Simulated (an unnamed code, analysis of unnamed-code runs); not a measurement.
## Al_i (8-fold void) (+2) in a 80-atom cell of Al2O3 (R-3c)

Aim: the structure, spin and electronic states of Al_i (8-fold void) in Al2O3 (R-3c) with charge +2. The model is a cell of 80 host atoms with 1 Al put in.

Program: the unnamed code. Level of theory: plane-wave PAW DFT, PBE; relaxation and single points of a defect supercell at fixed charge in a uniform background. Results are calculated unless marked as measured.

## 1. The structure

The cell holds 81 atoms: 33 Al and 48 O. Its edges and angles: a = 10.361 Å, b = 10.361 Å, c = 10.361 Å, α = 55.3°, β = 55.3°, γ = 55.3°. It derives from Al2O3 (space group R-3c). Nearest the centre at fractional (0.495, 0.496, 0.009): Al81 at 0.00 Å, Al63 at 1.94 Å, Al12 at 1.94 Å, O47 at 1.94 Å, O10 at 1.94 Å, O28 at 2.00 Å, O59 at 2.00 Å, O75 at 2.05 Å. The cell carries charge +2.

As a file:

```xyz
81
Lattice="4.8079 2.7758 8.7484 -4.8079 2.7758 8.7484 0.0000 -5.5517 8.7484" Properties=species:S:1:pos:R:3 pbc="T T T"
Al    0.0000    0.0000    8.5020
Al    0.0000    0.0000   11.1819
Al    0.0000    0.0000    1.9407
Al    0.0000    0.0000    4.6206
O     0.9320   -1.3879    5.4678
O     1.6680    0.1132    7.6549
O    -1.6680   -0.1132    5.4678
O     0.7360    1.5011    5.4678
O    -0.7360   -1.5011    7.6549
O    -0.9320    1.3879    7.6549
Al    0.0000   -2.7758   12.8762
Al    0.0000   -2.7758   15.5562
Al    0.0000   -2.7758    6.3149
Al    0.0000   -2.7758    8.9948
O     0.9320   -4.1637    9.8420
O     1.6680   -2.6626   12.0291
O    -1.6680   -2.8890    9.8420
O     0.7360   -1.2747    9.8420
O    -0.7360   -4.2769   12.0291
O    -0.9320   -1.3879   12.0291
Al   -2.4039    1.3879   12.8762
Al   -2.4039    1.3879   15.5562
Al   -2.4039    1.3879    6.3149
Al   -2.4039    1.3879    8.9948
O    -1.4719    0.0000    9.8420
O    -0.7360    1.5011   12.0291
O    -4.0719    1.2747    9.8420
O    -1.6680    2.8890    9.8420
O    -3.1399   -0.1132   12.0291
O    -3.3360    2.7758   12.0291
Al   -2.4039   -1.3879   17.2504
Al   -2.4039   -1.3879   19.9304
Al   -2.4039   -1.3879   10.6891
Al   -2.4039   -1.3879   13.3691
O    -1.4719   -2.7758   14.2162
O    -0.7360   -1.2747   16.4033
O    -4.0719   -1.5011   14.2162
O    -1.6680    0.1132   14.2162
O    -3.1399   -2.8890   16.4033
O    -3.3360    0.0000   16.4033
Al    2.4039    1.3879   12.8762
Al    2.4039    1.3879   15.5562
Al    2.4039    1.3879    6.3149
Al    2.4039    1.3879    8.9948
O     3.3360    0.0000    9.8420
O     4.0719    1.5011   12.0291
O     0.7360    1.2747    9.8420
O     3.1399    2.8890    9.8420
O     1.6680   -0.1132   12.0291
O     1.4719    2.7758   12.0291
Al    2.4039   -1.3879   17.2504
Al    2.4039   -1.3879   19.9304
Al    2.4039   -1.3879   10.6891
Al    2.4039   -1.3879   13.3691
O     3.3360   -2.7758   14.2162
O     4.0719   -1.2747   16.4033
O     0.7360   -1.5011   14.2162
O     3.1399    0.1132   14.2162
O     1.6680   -2.8890   16.4033
O     1.4719    0.0000   16.4033
Al    0.0000    2.7758   17.2504
Al    0.0000    2.7758   19.9304
Al    0.0000    2.7758   10.6891
Al    0.0000    2.7758   13.3691
O     0.9320    1.3879   14.2162
O     1.6680    2.8890   16.4033
O    -1.6680    2.6626   14.2162
O     0.7360    4.2769   14.2162
O    -0.7360    1.2747   16.4033
O    -0.9320    4.1637   16.4033
Al    0.0000    0.0000   21.6246
Al    0.0000    0.0000   24.3046
Al    0.0000    0.0000   15.0633
Al    0.0000    0.0000   17.7433
O     0.9320   -1.3879   18.5904
O     1.6680    0.1132   20.7775
O    -1.6680   -0.1132   18.5904
O     0.7360    1.5011   18.5904
O    -0.7360   -1.5011   20.7775
O    -0.9320    1.3879   20.7775
Al   -0.0052    2.6989    8.7484
```

Known beforehand: the electronic dielectric constant, (3.29, 3.29, 3.26), and the static one, (9.66, 9.66, 11.75), from a response run on this crystal (DFPT, PBEsol) at that run's own cell.

The cell's shortest repeat is 9.6 Å.

Spin is on, and the cell's moment is fixed at 1 μB.

## 2. Relaxation, PBE

Each atom starts 0.05 Å or so off its site in a random direction. Forces are taken at the zone centre alone. The cell holds 2 electrons fewer than the neutral one, with a uniform background that keeps it neutral on the whole. The electron count is odd, so at least one spin is unpaired; this run locks the moment at 1 μB.

Contents of qp2_M1.relax_smeared/input.yaml:

```yaml
crystal:
  lattice:
    - [2.40394176, 1.38791642, 4.3742071]
    - [-2.40394176, 1.38791642, 4.3742071]
    - [0.0, -2.77583285, 4.3742071]
  atoms:
    - { symbol: Al, position: [0.64788771, 0.64788771, 0.64788771] }
    - { symbol: Al, position: [0.85211229, 0.85211229, 0.85211229] }
    - { symbol: Al, position: [0.14788771, 0.14788771, 0.14788771] }
    - { symbol: Al, position: [0.35211229, 0.35211229, 0.35211229] }
    - { symbol: O, position: [0.44385086, 0.05614914, 0.75] }
    - { symbol: O, position: [0.94385086, 0.25, 0.55614914] }
    - { symbol: O, position: [0.05614914, 0.75, 0.44385086] }
    - { symbol: O, position: [0.75, 0.44385086, 0.05614914] }
    - { symbol: O, position: [0.25, 0.55614914, 0.94385086] }
    - { symbol: O, position: [0.55614914, 0.94385086, 0.25] }
  supercell: [2, 2, 2]
  defects:
    - { interstitial: { symbol: Al, position: [0.494839, 0.495925, 0.009237] } }
total_charge: 2
basis:
  ecutwfc: 420
  xc_grid: 2
hamiltonian:
  xc: pbe
  pseudopotentials: { kind: paw, paw: { folder: soft_1 } }
kpoints:
  mp_grid: { grid: [1, 1, 1] }
magnetization:
  spin_polarized: true
  initial_magnetization: 1
  spin_locking: { lock_magnetization: hard }
scf:
  occupations: { method: fermi_dirac, width: 0.01 }
  max_iter: 80
output:
  forces: true
  charged_corrections: { epsilon: [3.29, 3.29, 3.26], static_epsilon: [9.66, 9.66, 11.75] }
relax:
  f_tol: 0.01
  max_steps: 80
  random_displacement: { amplitude: 0.05, seed: 5293 }
checkpoint:
  write: "../qp2_M1.relax_smeared.run"
  compress: false
  write_wavefunctions: true
  write_every: 100000
```

The run is started by

```
> dft run input.yaml --threads 4 --pin off --max-ram 11304MiB --backend cpu --events-out ev --progress --plain --runs-dir out
```

Numbers of over 12 decimals in the logs are rounded to 6 here.

The log of the run:

```text
[... repeated set-up lines and file paths are left out, and long positions are rounded to six places ...]
Engine: dft, aarch64-unknown-linux-gnu
Pseudopotentials: kind: paw
Pseudopotential: Al, paw, valence charge 3, recommended cutoff 420 eV (normal), soft_1/Al.paw
Pseudopotential: O, paw, valence charge 6, recommended cutoff 420 eV (normal), soft_1/O.paw
Functional definition: PBE
  parameter kappa = 0.804
  parameter beta = 0.066725
  exchange = pbe_x(kappa = kappa, mu = beta*pi^2/3)
  correlation = pbe_c(beta = beta)
Crystal: 81 atoms, lattice volume = 700.532 Å³
Basis set: ecut = 420 eV, 13721 PW (Γ), exchange–correlation on 144×144×144 points (8 copies of the dense FFT grid, shifted against one another)
Bands: 274, of which v1, the nominal top of the filled ones, is band 193 counted from 1 (192 counted from 0)
Symmetry: 1 space group operations
k-points: 1
Non-local potential: Al, projectors of the file, l = 0: 2, l = 1: 2, l = 2: 1
Non-local potential: O, projectors of the file, l = 0: 2, l = 1: 2, l = 2: 1
PAW form: soft (Blöchl's): semilocal exchange-correlation on the pseudo side does not see the compensation charge
PAW one-centre angular grid: Al, 110 points (default); XC on 64 Gauss nodes
PAW one-centre angular grid: O, 110 points (default); XC on 64 Gauss nodes
Initial density: superposition of atomic densities (chi_scale 0.1, normalization cell, long waves kept (reshape's long-wave potential 0.24 eV rms))
Starting moments: Σ|m| = 1 μB on 81 of 81 sites
Initial wavefunctions: pseudopotential atomic-orbital guess
Functional: x = pbe(κ = 0.804, μ = 0.219515), c = pbe(β = 0.066725)
SCF iter   1: F=—  HF=-45135.497947 eV  |F-HF|=—  |Δ(HF+E_count)|=         —  Δρ=6.89e-2 (↑6.87e-2 ↓6.89e-2)  dr2=1.24e2  dr2_m=1.30e-1  M=1.000 μB ∫|m|=1.006 μB  β_m=0.30  ethr=3.10e-3  ⟨swp⟩=7.0  Hψ=2612  notcnv=0  defer=44
preconditioner: auto → Resta (q_TF=auto, 2.469 Å⁻¹)  ε∞=3.3  [insulator: Δε(μ)=1.700 eV  Ē_g=18.060 eV  σ=0.010 eV  W_gap=1.00  n_scr=174 (ndim 8)  ℏωp=27.5 eV  f_vac=0.000  D(μ)=0.00/eV (n_scr^D=0)  ε∞_Penn≈3.3]
spin=Collinear: Resta preconditioning applied to the charge; magnetization (m = ρ↑ − ρ↓) channel mixes plain (no charge-response kernel on spin).
SCF iter   2: F=—  HF=-45108.646943 eV  |F-HF|=—  |Δ(HF+E_count)|=    2.69e1  Δρ=3.15e-2 (↑3.14e-2 ↓3.15e-2)  dr2=2.87e1  dr2_m=6.86e-2  M=1.000 μB ∫|m|=1.011 μB  β_m=0.42  ethr=3.10e-3  ⟨swp⟩=2.0  Hψ=1024  notcnv=0  defer=154
SCF iter   3: F=—  HF=-45101.673211 eV  |F-HF|=—  |Δ(HF+E_count)|=    6.97e0  Δρ=1.35e-2 (↑1.35e-2 ↓1.35e-2)  dr2=2.65e0  dr2_m=1.15e-2  M=1.000 μB ∫|m|=1.052 μB  β_m=0.70  ethr=3.10e-3  ⟨swp⟩=2.5  Hψ=865  notcnv=0  defer=154
SCF iter   4: F=—  HF=-45101.511426 eV  |F-HF|=—  |Δ(HF+E_count)|=   1.62e-1  Δρ=1.36e-3 (↑1.36e-3 ↓1.19e-3)  dr2=3.07e-2  dr2_m=1.88e-4  M=1.000 μB ∫|m|=1.058 μB  β_m=0.75  ethr=6.87e-4  ⟨swp⟩=3.0  Hψ=907  notcnv=0  defer=154
SCF iter   5: F=—  HF=-45101.527304 eV  |F-HF|=—  |Δ(HF+E_count)|=   1.59e-2  Δρ=6.14e-4 (↑6.14e-4 ↓5.94e-4)  dr2=6.90e-3  dr2_m=4.89e-5  M=1.000 μB ∫|m|=1.057 μB  β_m=0.70  ethr=7.99e-6  ⟨swp⟩=3.0  Hψ=794  notcnv=0  defer=154
SCF iter   6: F=—  HF=-45101.528165 eV  |F-HF|=—  |Δ(HF+E_count)|=   8.61e-4  Δρ=2.11e-4 (↑2.11e-4 ↓1.93e-4)  dr2=8.40e-4  dr2_m=5.54e-6  M=1.000 μB ∫|m|=1.056 μB  β_m=0.79  ethr=1.79e-6  ⟨swp⟩=2.0  Hψ=787  notcnv=0  defer=154
SCF iter   7: F=—  HF=-45101.529482 eV  |F-HF|=—  |Δ(HF+E_count)|=   1.32e-3  Δρ=8.10e-5 (↑8.10e-5 ↓7.16e-5)  dr2=1.41e-4  dr2_m=9.72e-7  M=1.000 μB ∫|m|=1.056 μB  β_m=0.77  ethr=2.18e-7  ⟨swp⟩=2.0  Hψ=857  notcnv=0  defer=154
SCF iter   8: F=—  HF=-45101.529545 eV  |F-HF|=—  |Δ(HF+E_count)|=   6.36e-5  Δρ=4.03e-5 (↑4.03e-5 ↓3.25e-5)  dr2=3.15e-5  dr2_m=4.48e-7  M=1.000 μB ∫|m|=1.056 μB  β_m=0.72  ethr=3.67e-8  ⟨swp⟩=2.0  Hψ=777  notcnv=0  defer=154
SCF iter   9: F=-45101.529548 eV  HF=-45101.529548 eV  |F-HF|=4.46e-8  |Δ(HF+E_count)|=   2.57e-6  Δρ=8.45e-6 (↑8.45e-6 ↓8.32e-6)  dr2=1.74e-6  dr2_m=2.87e-9  M=1.000 μB ∫|m|=1.056 μB  ethr=6.49e-10  ⟨swp⟩=2.5  Hψ=1780  notcnv=0
SCF 1 converged in 9 iterations: F = -45101.529548 eV  dr2 = 1.74e-6
  greatest PAW one-centre occupation: 0.875 electrons in one spin orbital (limit 2), on the O atom at site 46 (counted from 0), in its partial waves of l = 0
relax step   1: F+E_penalty+E_count = -45101.52954810 eV  Δ(F+E_penalty+E_count) = +0.000e0 eV  max|allowed force component| = 1.529e1 eV/Å  Δτ_max = 0.0000 Å  (9 SCF iters, dr2 threshold 2.50e-6 eV, accepted)
[... the SCF cycles and remarks between the steps are left out from here to the last step ...]
relax step   2: F+E_penalty+E_count = -45107.66952616 eV  Δ(F+E_penalty+E_count) = -6.140e0 eV  max|allowed force component| = 7.324e0 eV/Å  Δτ_max = 0.1872 Å  (6 SCF iters, dr2 threshold 1.00e-4 eV, accepted)
relax step   3: F+E_penalty+E_count = -45110.92034053 eV  Δ(F+E_penalty+E_count) = -3.251e0 eV  max|allowed force component| = 1.433e0 eV/Å  Δτ_max = 0.2000 Å  (7 SCF iters, dr2 threshold 1.00e-4 eV, accepted)
relax step   4: F+E_penalty+E_count = -45111.10059532 eV  Δ(F+E_penalty+E_count) = -1.803e-1 eV  max|allowed force component| = 5.319e-2 eV/Å  Δτ_max = 0.0712 Å  (5 SCF iters, dr2 threshold 1.00e-4 eV, accepted)
relax step   5: F+E_penalty+E_count = -45111.10060061 eV  Δ(F+E_penalty+E_count) = -5.287e-6 eV  max|allowed force component| = 5.304e-2 eV/Å  Δτ_max = 0.0000 Å  (4 SCF iters, accepted)
relax step   6: F+E_penalty+E_count = -45111.10218257 eV  Δ(F+E_penalty+E_count) = -1.582e-3 eV  max|allowed force component| = 1.251e-2 eV/Å  Δτ_max = 0.0067 Å  (5 SCF iters, dr2 threshold 1.76e-7 eV, accepted)
SCF iter   1: F=—  HF=-45111.101777 eV  |F-HF|=—  |Δ(HF+E_count)|=         —  Δρ=5.33e-5 (↑5.11e-5 ↓5.33e-5)  dr2=7.53e-5  dr2_m=2.66e-8  M=1.000 μB ∫|m|=1.029 μB  β_m=0.30  ethr=2.04e-7  ⟨swp⟩=4.0  Hψ=1290  notcnv=0  defer=150
SCF iter   2: F=—  HF=-45111.102291 eV  |F-HF|=—  |Δ(HF+E_count)|=   5.14e-4  Δρ=3.72e-5 (↑3.57e-5 ↓3.72e-5)  dr2=3.70e-5  dr2_m=1.71e-8  M=1.000 μB ∫|m|=1.029 μB  β_m=0.64  ethr=1.96e-8  ⟨swp⟩=1.0  Hψ=632  notcnv=0  defer=150
SCF iter   3: F=—  HF=-45111.102279 eV  |F-HF|=—  |Δ(HF+E_count)|=   1.19e-5  Δρ=6.78e-6 (↑6.73e-6 ↓6.78e-6)  dr2=8.21e-7  dr2_m=8.12e-10  M=1.000 μB ∫|m|=1.029 μB  β_m=0.65  ethr=9.62e-9  ⟨swp⟩=2.0  Hψ=753  notcnv=0  defer=150
SCF iter   4: F=—  HF=-45111.102279 eV  |F-HF|=—  |Δ(HF+E_count)|=   6.73e-8  Δρ=2.73e-6 (↑2.69e-6 ↓2.73e-6)  dr2=1.25e-7  dr2_m=1.64e-10  M=1.000 μB ∫|m|=1.029 μB  β_m=0.74  ethr=2.60e-11  ⟨swp⟩=4.0  Hψ=1503  notcnv=0
SCF iter   5: F=-45111.102279 eV  HF=-45111.102279 eV  |F-HF|=1.40e-9  |Δ(HF+E_count)|=   2.14e-9  Δρ=5.15e-7 (↑5.15e-7 ↓5.12e-7)  dr2=5.71e-9  dr2_m=6.08e-12  M=1.000 μB ∫|m|=1.029 μB  ethr=2.60e-11  ⟨swp⟩=3.0  Hψ=1205  notcnv=0
SCF 7 converged in 5 iterations: F = -45111.102279 eV  dr2 = 5.71e-9
relax step   7: F+E_penalty+E_count = -45111.10227893 eV  Δ(F+E_penalty+E_count) = -9.636e-5 eV  max|allowed force component| = 8.806e-4 eV/Å  Δτ_max = 0.0010 Å  (5 SCF iters, accepted)
NSCF: frozen V_eff on 1 k-points
the band table was solved once a step of the walk had ended and its energy, with any forces and stress, was formed, with the checks that follow a solve (2648 applications of the Hamiltonian). They found nothing against the state; [...]
SCF converged after 5 iterations
Magnetization: 1.0000 μB (193.0000 up, 192.0000 down)
Absolute magnetization: 1.0302 μB (∫|ρ↑−ρ↓|, with the PAW one-centre terms)
Spin contamination: 0.0001 ħ² per cell (⟨S²⟩ above its minimum at these occupations)
Per-site moments (μB) at R_I (Å): [(0.00504225, 0.751039), (0.00454412, 0.760095), (0.00377921, 0.764719), [... 78 left out ...]
Free energy (F): -45111.102279 eV
Harris-Foulkes:  -45111.102279 eV  (|F-HF|=1.40e-9)
Internal energy: -45111.102279 eV  (E = F + TS)
E sigma→0 (E₀):  -45111.102279 eV
Fermi energy:    13.244137 (↑ 14.379635, ↓ 10.409155) eV
--- Per-component energies (eV) ---
  E_band       = 477.182829
  E_kinetic    = 9113.967185
  E_local      = -15883.755348  (includes V_loc(G=0)·N_el)
  E_nonlocal   = 2809.898754
  E_hartree    = 6057.991559
  E_xc         = -4756.016740
  E_vxc        = -5452.479765  (∫ρ·V_xc dr)
  E_paw        = -23325.266753  (= ΣΔE_a)
  E_vpaw       = -2226.472746  (= ΣTr[D̂ρ^β])
  E_aug_tail   = 0.037829  (compensation charges beyond the density's cutoff)
  E_ewald      = -19127.958764
  E_smearing   = -0.000000  (= −TS)
  E_closure    = 0.000000  (closes the sum)
  E_deformation_potential = 36.990127  (in the stress; not in F)
  Σ components = -45111.102279   (vs F -45111.102279, Δ=0.00e0)
--- Forces (eV/Å), atoms counted from 1 ---
  atom   1  Al     0.00024624    -0.00002318    -0.00008423
  atom   2  Al     0.00017724     0.00017940     0.00032860
  [... 7 atoms left out ...]
  atom  10  O      0.00000925    -0.00014315    -0.00025422
  [... 1 atom left out ...]
  atom  12  Al     0.00050707     0.00059710     0.00016870
  [... 15 atoms left out ...]
  atom  28  O     -0.00026677     0.00005131    -0.00010970
  [... 7 atoms left out ...]
  atom  36  O     -0.00004025    -0.00044998     0.00019709
  [... 10 atoms left out ...]
  atom  47  O     -0.00017602    -0.00045821     0.00003028
  [... 11 atoms left out ...]
  atom  59  O      0.00005251    -0.00023995    -0.00007712
  [... 3 atoms left out ...]
  atom  63  Al    -0.00002681     0.00001132    -0.00016879
  [... 11 atoms left out ...]
  atom  75  O      0.00026481     0.00047272     0.00033176
  [... 5 atoms left out ...]
  atom  81  Al     0.00018564     0.00025877    -0.00004212
  max |Σ_I F_I| component: 8.56e-6 eV/Å
--- Charged-cell corrections in eV (Makov–Payne, q = +2.000 e, ε = [9.660, 9.660, 11.750]) ---
  F (periodic)     = -45111.102279  (uncorrected; the corrections below are reported, never added to it)
  E_corr1          = +0.908256  (monopole, q²α_M/2ε̄L, of the cell on which ε is isotropic)
  F Makov-Payne    = -45110.194023  (F + E_corr1; no measured alignment; for a localised charge, not one spread in a band: unchecked)
  no potential alignment in this run, which stands beside a crystal: run the host's input off dft write-host-input, and read the two finished runs by dft place-levels (neither reads a slab, a wire or a sheet, whose cell leaves a vacuum)
--- Band table (eV) ---
  k-point 0 ↑: bands = ["-11.7122", "-10.9265", "-10.7052", "-10.5611", [... 266 left out ...] "20.4166", "20.4166", "20.4589", "20.5224"]
  k-point 0 ↓: bands = ["-11.6928", "-10.9105", "-10.6876", "-10.5429", [... 266 left out ...] "20.4579", "20.4580", "20.5002", "20.5615"]
--- Relaxed structure (7 steps of the walk, 7 accepted, 0 SCFs on fresh bases) ---
  F+E_penalty+E_count = -45111.10227893 eV   max|allowed force component| = 8.806e-4 eV/Å
  atoms:
    - { symbol: Al, position: [0.318155, 0.318169, 0.332483] }
    - { symbol: Al, position: [0.423791, 0.427776, 0.428620] }
    [... 7 atoms left out ...]
    - { symbol: O, position: [0.296011, 0.464408, 0.115855] }
    [... 1 atom left out ...]
    - { symbol: Al, position: [0.410391, 0.411361, 0.910649] }
    [... 15 atoms left out ...]
    - { symbol: O, position: [0.383633, 0.704190, 0.036057] }
    [... 7 atoms left out ...]
    - { symbol: O, position: [0.463435, 0.616572, 0.796265] }
    [... 10 atoms left out ...]
    - { symbol: O, position: [0.535800, 0.384606, 0.203474] }
    [... 11 atoms left out ...]
    - { symbol: O, position: [0.615598, 0.296987, 0.963688] }
    [... 3 atoms left out ...]
    - { symbol: Al, position: [0.588841, 0.589812, 0.089099] }
    [... 11 atoms left out ...]
    - { symbol: O, position: [0.703215, 0.536769, 0.883892] }
    [... 5 atoms left out ...]
    - { symbol: Al, position: [0.499613, 0.500589, -0.000126] }
```

Run time: 61 s. Hardware: 4 threads of Arm Neoverse V1, shared host; peak memory 1.5 GiB.

Relaxation path:

| step | energy less that of the first step (eV) | largest force component (eV/Å) |
| --- | --- | --- |
| 1 | 0.0000 | 15.2878 |
| 2 | -6.1400 | 7.3239 |
| 3 | -9.3908 | 1.4328 |
| 4 | -9.5710 | 0.0532 |
| 5 | -9.5711 | 0.0530 |
| 6 | -9.5726 | 0.0125 |
| 7 | -9.5727 | 0.0009 |

The atoms that moved most (Å, from the sites as typed, ahead of the random displacement, the mean shift of all atoms taken out):

| atom | dx | dy | dz | length |
| --- | --- | --- | --- | --- |
| Al63 | 0.000 | -0.001 | 0.401 | 0.401 |
| Al12 | 0.000 | -0.001 | -0.401 | 0.401 |
| Al64 | 0.000 | -0.001 | 0.205 | 0.205 |
| Al11 | 0.000 | -0.001 | -0.205 | 0.205 |
| O36 | 0.004 | -0.150 | 0.010 | 0.151 |
| O75 | -0.127 | -0.079 | -0.010 | 0.150 |
| O28 | 0.131 | -0.072 | -0.010 | 0.150 |
| O59 | -0.132 | 0.070 | 0.010 | 0.149 |

The largest force component ends at 0.0009 eV/Å, within the tolerance of 0.01 eV/Å. The energy fell by 9.57 eV, counted from the randomly displaced start.

Neighbours of Al81 at the end:

| atom | distance (Å) |
| --- | --- |
| O10 | 1.880 |
| O75 | 1.880 |
| O28 | 1.880 |
| O47 | 1.880 |
| O59 | 1.880 |
| O36 | 1.880 |
| Al12 | 2.342 |
| Al63 | 2.342 |

(Part 1 of 2 ends here.)

[Logs are printed without paths, hosts, clocks, repeated set-up lines and the standing remarks that a program may print on its own settings, such as how far it seeks lower states.]

[Hosts, paths, dates, database ids (printed as entryN), source tags and the programs' standing remarks are cut or masked in the printed files.]

[A defect's name tells the site on which it was built; relaxed atoms can leave that site.]

[For some hosts the program warned that the k-mesh of the response run may be too coarse for force constants and the static dielectric constant; such warnings are not shown here.]
